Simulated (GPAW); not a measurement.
Consider BaF2 (P6_3/mmc).

```
Ba F
1.0
     4.45539    0.00000    0.00000
    -2.22770    3.85848    0.00000
     0.00000    0.00000    6.21667
Ba F
2 4
Cartesian
  2.2277 1.2862 4.6625
  0.0000 2.5723 1.5542
  0.0000 2.5723 4.6625
  2.2277 1.2862 1.5542
  0.0000 0.0000 0.0000
  0.0000 0.0000 3.1083
```

Absorber: atom 3, with 3 Ba at 2.57 Å and 2 Ba at 3.11 Å (distorted trigonal bipyramidal, site symmetry -6m2). Method: GPAW, LDA, full core hole (charged cell), 18-atom cell with 7.6 Å between holes, 4×4×4 k points, dipole transitions, Gaussian full width 0.9 eV up to 4 eV, rising linearly to 3.5 eV at 25 eV.

What does the F K edge look like?

Main maxima up to 24 eV above the zero (height): 1.0 eV (1.75), 3.4 eV (1.98), 9.9 eV (1.57) and 19.8 eV (1.05). A K edge sees empty p states on the absorber. The total-energy difference plus the lowest empty eigenvalue puts the zero at 690.43 eV. One term is added: -9.89 eV, since the hole is spin-paired here and a spin-polarised one costs that much less in the free atom (computed apart). The photon energy is then 680.54 eV. The functional and the charged cell's background leave an error in such absolute values: in the free atom LDA prices this hole 4.7 eV below PBE (computed apart), and PBE is itself good to a few eV.

The F K spectrum (energy from the lowest empty level; intensity scaled to a mean of 1 over the first 20 eV; polarised curves are means over the symmetry-equivalent atoms):

```csv
E (eV),isotropic,ε ⊥ c,ε ∥ c
-2.0,0.00,0.00,0.00
-1.5,0.00,0.00,0.00
-1.0,0.00,0.00,0.00
-0.5,0.01,0.00,0.02
0.0,0.16,0.01,0.48
0.5,1.07,0.04,3.13
1.0,1.75,0.22,4.82
1.5,1.44,0.88,2.56
2.0,1.48,1.73,0.99
2.5,1.73,2.39,0.41
3.0,1.91,2.70,0.34
3.5,1.97,2.63,0.64
4.0,1.58,2.06,0.64
4.5,0.96,1.27,0.35
5.0,0.49,0.63,0.21
5.5,0.32,0.39,0.18
6.0,0.42,0.48,0.29
6.5,0.59,0.66,0.45
7.0,0.65,0.72,0.51
7.5,0.66,0.70,0.59
8.0,0.76,0.72,0.83
8.5,0.92,0.86,1.05
9.0,1.19,1.15,1.26
9.5,1.47,1.46,1.50
10.0,1.56,1.54,1.61
10.5,1.41,1.35,1.54
11.0,1.19,1.08,1.39
11.5,0.99,0.87,1.24
12.0,0.86,0.74,1.10
12.5,0.76,0.65,0.99
13.0,0.69,0.59,0.88
13.5,0.63,0.55,0.77
14.0,0.58,0.53,0.66
14.5,0.55,0.54,0.56
15.0,0.55,0.59,0.48
15.5,0.60,0.69,0.43
16.0,0.70,0.83,0.42
16.5,0.81,0.99,0.46
17.0,0.91,1.10,0.54
17.5,0.98,1.16,0.63
18.0,1.02,1.16,0.72
18.5,1.03,1.14,0.82
19.0,1.04,1.10,0.92
19.5,1.05,1.07,1.01
20.0,1.05,1.03,1.09
20.5,1.04,0.99,1.15
21.0,1.03,0.95,1.17
21.5,1.00,0.92,1.17
22.0,0.97,0.88,1.16
22.5,0.94,0.85,1.13
23.0,0.91,0.82,1.10
23.5,0.88,0.79,1.06
24.0,0.86,0.78,1.01
24.5,0.85,0.79,0.97
25.0,0.86,0.82,0.93
25.5,0.88,0.87,0.91
26.0,0.93,0.94,0.90
26.5,0.99,1.02,0.91
27.0,1.05,1.10,0.93
27.5,1.10,1.17,0.96
28.0,1.13,1.20,1.00
28.5,1.15,1.21,1.04
29.0,1.15,1.18,1.09
29.5,1.14,1.13,1.16
30.0,1.12,1.07,1.24
30.5,1.12,1.01,1.32
```

The crystal has 2 inequivalent F sites and not all are shown here, while a measurement adds them all. The mesh is coarse (0.25 Å⁻¹ between points), so small maxima may be mesh ripples. The structure is a computed Materials Project entry and may be a hypothetical form.

What the underlying runs cost (GPAW, LDA, BaF2, cutoff 500 eV), all on 4 MPI ranks of Arm Neoverse N1, shared host:

| run | atoms | k-mesh | spectrum's k-mesh | empty bands | core hole | wall time |
| --- | --- | --- | --- | --- | --- | --- |
| SCF | 6 | 7×7×4 | – | – | – | 91 s |
| core-level spectrum | 18 | 3×3×3 | 4×4×4 | 193 | FCH | 26 min |

[Banner, clock and machine lines of the logs are left out without a mark of their own.]

[Logs are printed without paths, hosts, clocks, repeated set-up lines and the standing remarks that a program may print on its own settings, such as how far it seeks lower states.]

[Hosts, paths, dates, database ids (printed as entryN), source tags and the programs' standing remarks are cut or masked in the printed files.]

[Lists of maxima count a maximum above −3 eV only where it reaches 4 % of the highest in the window and stands out from its surroundings by 2 % of it (1.5 % where it reaches 55 %); shoulders and weaker maxima are passed over, and of the rest the first, up to two pre-edge ones and the few strongest are named.]
